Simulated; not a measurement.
Entries from a set of simulations; values are calculated unless marked as measured.

## Monolayer MgAl2S4: surface electronic structure

The cell holds 7 atoms: 4 S, 2 Al and 1 Mg. Cell: a = 3.642 Å, b = 3.642 Å, c = 24.038 Å, α = 90.0°, β = 90.0°, γ = 120.0°. It derives from MgAl2S4. How the cell was made: sheets cut from a layered crystal; 1 sheet.; then relaxed. Regions: L1, 1 atom (1 S); L2, 1 atom (1 Al); L3, 1 atom (1 S); mid, 1 atom (1 Mg); rest, 3 atoms (2 S and 1 Al). Vacuum lies along c.

```xyz
7
Lattice="3.6421 0.0000 0.0000 -1.8210 3.1541 0.0000 0.0000 0.0000 24.0384" Properties=species:S:1:pos:R:3
S     1.8210    1.0514   16.5183
Al    0.0000    2.1028   15.5341
S     0.0000    2.1028   13.3812
Mg    1.8210    1.0514   12.0192
S     0.0000    0.0000   10.6572
Al    0.0000    0.0000    8.5043
S     1.8210    1.0514    7.5201
```

| Quantity | Value |
| --- | --- |
| method | DFT, PBEsol, plane-wave PAW, default files, scalar-relativistic |
| program | unnamed code |
| settings of one run | cutoff 420 eV, 12×12×1 k-mesh, Fermi-Dirac occupations, smearing width 0.02 eV, photon energies (21.2, 150, 1486.7, 2150, 5950) eV, gaussian fwhm 0.2 eV, lorentzian fwhm at zero 0.05 eV, lorentzian slope 0.03 eV per eV, sample temperature 77 K, light unpolarised, analyser angle 60 deg from the beam (unpolarised) or the polarisation (linear), emission gaussian fwhm 0.8 eV, emission angle 75 deg from the normal, DOS method Gaussian, spectral half width 0.08 eV, supercell matrix ([1, 0, 0], [0, 1, 0], [0, 0, 1]), paw |
| cost | 4 runs, 43 s in all on 2 threads of Arm Neoverse V2, shared host (the runs of this entry) |
| notes | The affinity uses the Kohn–Sham gap, which is too small, so the true affinity is lower and the true ionisation potential usually higher. |
| ionisation potential | 5.30 eV |
| electron affinity (Kohn–Sham) | 3.33 eV |

The valence top of monolayer MgAl2S4 lies 5.30 eV below the vacuum and the lowest empty level 3.33 eV. The gap on the path is indirect, from Γ to M.

[Logs are printed without paths, hosts, clocks, repeated set-up lines and the standing remarks that a program may print on its own settings, such as how far it seeks lower states.]

[Hosts, paths, dates, database ids (printed as entryN), source tags and the programs' standing remarks are cut or masked in the printed files.]

[Maps of the electrostatic potential energy from the program leave out the sawtooth potential of an applied field or a dipole correction, so their vacuum need not be flat; work functions include it.]
